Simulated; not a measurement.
# From PBEsol to G0W0: SiS2 (layers cut from the bulk crystal), part 3 of 3

Wanted: the fundamental gap of SiS2 (layers cut from the bulk crystal) with a many-body correction, and what it costs.

PBEsol, then G0W0 on it, plane waves, PAW. Known limits of the many-body steps: not at the basis limit; coarse mesh for a sheet.

So far. Step 3 (The PBEsol band structure): The gap is indirect, with the least direct gap 0.20 eV higher. Step 4 (The quasiparticle correction): The gap on the mesh goes from 3.23 eV to 5.31 eV, a correction of +2.08 eV. Between the two edge states, bare exchange in place of the xc potential would open the gap by 7.69 eV, and correlation takes back 5.61 eV. The start differs from the 3.16 eV found before because this mesh misses an edge.

## Step 5: What spin-orbit coupling does to the gap

The many-body steps leave out spin-orbit coupling, so its effect is taken from a two-component run, with twice the bands.

This step: DFT, PBEsol with spin-orbit coupling, plane waves, PAW; PAW set soft_1.

File input.yaml:

```yaml
crystal:
  lattice:
    - [7.535105924, 0.0, 0.0]
    - [0.0, 5.7924279103, 0.0]
    - [0.0, 0.0, 29.6]
  atoms:
    - { symbol: S, position: [0.6343013665, 0.0065079248, 0.4462796745] }
    - { symbol: S, position: [0.8656986335, 0.5065079248, 0.4462796745] }
    - { symbol: S, position: [0.1152475118, 0.9884982875, 0.4544088449] }
    - { symbol: S, position: [0.3847524882, 0.4884982875, 0.4544088449] }
    - { symbol: Si, position: [0.864458159, 0.8471403205, 0.4739566367] }
    - { symbol: Si, position: [0.635541841, 0.3471403205, 0.4739566367] }
    - { symbol: Si, position: [0.364458159, 0.5241198995, 0.5260433633] }
    - { symbol: Si, position: [0.135541841, 0.0241198995, 0.5260433633] }
    - { symbol: S, position: [0.8847524882, 0.8827619325, 0.5455911551] }
    - { symbol: S, position: [0.6152475118, 0.3827619325, 0.5455911551] }
    - { symbol: S, position: [0.1343013665, 0.3647522952, 0.5537203255] }
    - { symbol: S, position: [0.3656986335, 0.8647522952, 0.5537203255] }
  periodic: [true, true, false]
kpoints:
  mp_grid: { grid: [2, 4, 1] }
  band_path:
    path:
      - [0.0, 0.0, 0.0]
      - [0.5, 0.0, 0.0]
      - [0.5, 0.5, 0.0]
      - [0.0, 0.5, 0.0]
      - [0.5, 0.35, 0.0]
      - [0.0, 0.45, 0.0]
    npoints: 1
hamiltonian:
  xc: pbesol
  pseudopotentials: { kind: paw_fr, paw: { folder: soft_1 }, xc_functional: pbe }
scf:
  occupations: { method: fixed }
  n_extra_bands: 16
magnetization:
  noncollinear: true
  spin_orbit: true
output:
  eigenvalues: true
  forces: true
  stress: true
```

Command:

```
$ dft run input.yaml --threads 4 --pin off --max-ram 17510MiB --backend cpu --events-out ev --progress --plain --runs-dir out
```

Numbers of over 12 decimals in the logs are rounded to 6 here.

Output:

```text
[...]
non-collinear run that drives no moment, with spin-orbit: no starting moment large enough to seed its density (crystal.atoms[].spin), no starting occupations that ask for one, no magnetisation constraint and no magnetic field, so the semilocal B_xc is pinned to zero
Crystal: 12 atoms, lattice volume = 1291.938 Å³
Basis set: ecut = 420 eV, 25253 PW (Γ), exchange–correlation on 108×80×400 points (8 copies of the dense FFT grid, shifted against one another)
Bands: 80, of which v1, the nominal top of the filled ones, is band 64 counted from 1 (63 counted from 0)
Symmetry: 4 space group operations + 4 with time reversal
[...]
k-points: 6 of 8
Projection manifold: j_resolved (fully-relativistic pseudo-atomic orbitals)
[...]
SCF iter   1: F=—  HF=-9574.888183 eV  |F-HF|=—  |Δ(HF+E_count)|=         —  Δρ=2.01e-2  dr2=5.61e0  dr2_m=0.00e0 (ungated)  ethr=3.10e-3  |M|=0.00e0 ∫|m|=0.00e0 μB  |m|>n=0.0e0 m-floor=0.0e0 τ_xc=0.0e0  β_m=0.30  ⟨swp⟩=8.8  Hψ=1644  notcnv=0  defer=62
[...]
spin=Noncollinear: Resta preconditioning applied to the charge; magnetization (m_x, m_y, m_z) channels mix plain (no charge-response kernel on spin).
SCF iter   2: F=—  HF=-9573.582591 eV  |F-HF|=—  |Δ(HF+E_count)|=    1.31e0  Δρ=1.27e-2  dr2=1.83e0  dr2_m=0.00e0 (ungated)  ethr=3.10e-3  |M|=0.00e0 ∫|m|=0.00e0 μB  |m|>n=0.0e0 m-floor=0.0e0 τ_xc=0.0e0  β_m=0.49  ⟨swp⟩=3.0  Hψ=477  notcnv=0  defer=58
[...]
site 11: m = (+0.0000, +0.0000, +0.0000) μB, |m| = 0.0000 μB  (R = 0.88 Å)
Free energy (F): -9573.033447 eV
[...]
Internal energy: -9573.033447 eV  (E = F + TS)
E sigma→0 (E₀):  -9573.033447 eV
Fermi energy:    -6.474711 eV
[...]
--- Forces (eV/Å), atoms counted from 1 ---
  atom   1  S      0.00224919    -0.00041988    -0.03584910
  atom   2  S     -0.00224919    -0.00041988    -0.03584910
  atom   3  S     -0.00030474     0.00114888    -0.03141719
  atom   4  S      0.00030474     0.00114888    -0.03141719
  atom   5  Si    -0.00092100     0.00230729    -0.01988630
  atom   6  Si     0.00092100     0.00230729    -0.01988630
  atom   7  Si    -0.00092100    -0.00230729     0.01988630
  atom   8  Si     0.00092100    -0.00230729     0.01988630
  atom   9  S      0.00030474    -0.00114888     0.03141719
  atom  10  S     -0.00030474    -0.00114888     0.03141719
  atom  11  S      0.00224919     0.00041988     0.03584910
  atom  12  S     -0.00224919     0.00041988     0.03584910
  max |Σ_I F_I| component: 2.78e-17 eV/Å
--- 2D stress c σ (N/m, compression-positive) ---
        0.656280       0.000000       0.000000
        0.000000       0.666793       0.000000
        0.000000       0.000000       0.000000
  P = ½ c Tr σ = 0.6615 N/m
--- Band table (eV; the first three rows and the last of 6) ---
  k-point 0: bands = [... 60 lower, -6.6434, -6.6434, -6.4975, -6.4975, -3.1043, -3.1043, -2.8668, -2.8668, ... 12 higher]
  k-point 1: bands = [... 60 lower, -6.7653, -6.7653, -6.7359, -6.7359, -3.0132, -3.0132, -2.8026, -2.8026, ... 12 higher]
  k-point 2: bands = [... 60 lower, -6.6319, -6.6319, -6.6319, -6.6319, -3.2583, -3.2583, -3.2583, -3.2583, ... 12 higher]
  k-point 5: bands = [... 60 lower, -6.4925, -6.4925, -6.4879, -6.4879, -2.4532, -2.4532, -2.4459, -2.4459, ... 12 higher]
  ° read free of the cell's end (the report's vacuum.weakly_bound_levels)
[key lines of the parts left out:]
SCF converged after 9 iterations
Magnetization: |M| = 0.0000 μB,  M = (+0.0000, +0.0000, +0.0000) μB
```

The job ended after 65 s (4 threads of Intel Xeon 6975P-C (Granite Rapids), shared host; peak memory 5.5 GiB; 4.3 min of CPU time).

This step gave:

```yaml
gap: 3.160 eV
valence_top_at: k = (0.500, 0.350, 0.000)
conduction_bottom_at: k = (0.000, 0.450, 0.000)
least_direct_gap: 3.362 eV
cell_height: 29.60 Å
thickness_between_outer_atoms: 3.180 Å
ionisation_potential_top_face: 6.427 eV
electron_affinity_top_face: 3.268 eV
```

The gap is that of PBEsol.

With spin-orbit coupling the PBEsol gap goes from 3.161 eV to 3.160 eV, a change of −0.001 eV, read at the same corners and edge points and on the mesh. Added to the G0W0 gap, 5.241 eV (5.310 eV on the mesh, less 0.069 eV for edges off it), it gives 5.240 eV.

## Step 6: What came out

```yaml
pbesol_gap: 3.16 eV, indirect
g0w0_gap_on_the_mesh: 5.31 eV, from k = Γ to k = (0.000, -0.500, 0.000)
g0w0_gap_over_the_zone_rigid_shift: 5.24 eV
with_the_spin_orbit_change: 5.24 eV
gw_settings: 2×2×1 mesh, 1037 empty bands, screening to 50 eV, PAW set soft_1 files
known_limits: not at the basis limit; coarse mesh for a sheet
```

**Reading.** G0W0 changes the gap by +2.08 eV, from 3.23 eV to 5.31 eV on the mesh. The two states that bound the G0W0 gap shift by −0.85 and +1.22 eV on the run's own scale; in a sheet such absolute shifts are far from their band limit. Z is 0.77 and 0.80 at the edges, as usual for well-defined quasiparticles. The GW step took 6.2 min, about 17 times the 22 s of the PBEsol step. The run is at finite bands, cutoff and mesh; with a second rung (466 bands and 28 eV gave 5.29 eV, 1069 bands and 50 eV 5.31 eV), a line in one over the bands estimates the limit at 5.32 eV on this mesh. Mesh or cutoff lie under what a gap needs, so these runs test behaviour and cost; their gaps are not to be quoted. The mesh in the plane is coarse for a sheet; gap and any exciton binding can still move on denser ones.

[Paths, hosts, dates, memory and timing lines, banners, echoed tables and standing remarks are left out of the program output.]

[Logs are printed without paths, hosts, clocks, repeated set-up lines and the standing remarks that a program may print on its own settings, such as how far it seeks lower states.]

[Runs of the session that timed out or met a known fault of the program may be left out.]

[Cells called generated may have been cut or substituted from an entry of the Crystallography Open Database or the Materials Project.]

[Hosts, paths, dates, database ids (printed as entryN), source tags and the programs' standing remarks are cut or masked in the printed files.]
